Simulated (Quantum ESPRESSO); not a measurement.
**FeClO: orders under biaxial strain**

Aim: follow moments and order energies of FeClO with biaxial strain.

Calculated with Quantum ESPRESSO 7.5; PBE with U = 4.5 eV on Fe d (ortho-atomic projectors); plane waves with GBRV 1.5 PBE potentials, no spin-orbit coupling.

## (1) The starting structure

Symmetry: Pmmn, No. 59, orthorhombic system. Conventional cell: a = 3.302 Å, b = 3.780 Å, c = 7.917 Å, α = 90.00°, β = 90.00°, γ = 90.00°. Fe has 4 O at 1.96 to 2.10 Å and 2 Cl at 2.37 Å nearest. Cl has 2 Fe at 2.37 Å nearest. Nearest to O lie 4 Fe at 1.96 to 2.10 Å. Farther neighbours and most contacts between anions are not listed.

The cell comes from the Crystallography Open Database.

## (2) Biaxial 0.96, ferro ++

Lengths in the Cartesian xy plane scale by the factor; z is kept. Atoms keep their fractional places. Seeded atoms are those given a starting moment.

Contents of pw.in:

```
&CONTROL
  calculation = 'scf'
  prefix = 'pwscf'
  outdir = './tmp'
  pseudo_dir = './pseudo'
  disk_io = 'nowf'
  tprnfor = .true.
  tstress = .true.
/
&SYSTEM
  ibrav = 0
  nat = 6
  ntyp = 3
  ecutwfc = 40
  ecutrho = 280
  nbnd = 43
  occupations = 'smearing'
  smearing = 'fd'
  degauss = 0.00367493
  nspin = 2
  starting_magnetization(1) = 0.25
  starting_magnetization(2) = 0
  starting_magnetization(3) = 0
/
&ELECTRONS
  conv_thr = 1.2d-08
  electron_maxstep = 150
  mixing_beta = 0.3
/
ATOMIC_SPECIES
Fe     55.8450 fe_pbe_v1.5.uspp.F.UPF
Cl     35.4500 cl_pbe_v1.4.uspp.F.UPF
O      15.9990 o_pbe_v1.2.uspp.F.UPF
CELL_PARAMETERS angstrom
   3.1699200000    0.0000000000    0.0000000000
   0.0000000000    3.6288000000    0.0000000000
   0.0000000000    0.0000000000    7.9170000000
ATOMIC_POSITIONS crystal
Fe      0.5000000000    0.0000000000    0.1156800000
Fe      0.0000000000    0.5000000000    0.8843200000
Cl      0.0000000000    0.0000000000    0.3300300000
Cl      0.5000000000    0.5000000000    0.6699700000
O       0.0000000000    0.0000000000    0.9516800000
O       0.5000000000    0.5000000000    0.0483200000
K_POINTS automatic
6 6 6 0 0 0
HUBBARD {ortho-atomic}
U Fe-3d 4.5000
```

Started as:

```console
$ OMP_NUM_THREADS=1 mpirun -n 2 pw.x -nk 2 -in pw.in > pw.out
```

The runs that follow: biaxial 0.96, antiferro +-; biaxial 0.96, no spin polarisation; biaxial 1.04, ferro ++; A faulty input; all points.

What does the calculation give for the moment, parallel start?

The moment of the parallel start goes from 3.85 μB at 0.96 to 3.98 μB at 1.04. The net moment of the cell goes from 10 to 10 μB. The radius of the spheres follows the nearest distance, so part of the change of the site moments is the spheres'. The largest moment of the start antiferro +- lies between 3.81 and 3.96 μB.

| Property | Result |
| --- | --- |
| moment, parallel start | 3.85 to 3.98 μB |
| states met from these starts | antiferromagnetic and ferromagnetic |

The start antiferro +- lies under the parallel one at every finished point, by 28.7 to 72.1 meV a seeded atom.

Measured cost of this study's runs, whether or not they are used above (Quantum ESPRESSO's pw.x, FeClO, 6 atoms, k-mesh 6×6×6, cutoff 544.2 eV), all on 2 MPI ranks of AMD EPYC 7R43 (Zen 3), shared host:

| run | level | runs | wall time |
| --- | --- | --- | --- |
| SCF | PBE+U, spin-polarised | 10 | 2.1 to 2.7 min each |
| SCF | PBE+U | 5 | 73 to 83 s each |
| SCF (ended with an error) | PBE+U, noncollinear | 1 | 0.8 s |

[Logs and program files are shortened in this print: banners, set-up blocks, solver, clock and traceback lines can be left out without a mark of their own.]

[Logs are printed without paths, hosts, clocks, repeated set-up lines and the standing remarks that a program may print on its own settings, such as how far it seeks lower states.]

[Hosts, paths, dates, database ids (printed as entryN), source tags and the programs' standing remarks are cut or masked in the printed files.]

[Where a cell is said to come from a database of computed structures, the database is the Materials Project.]
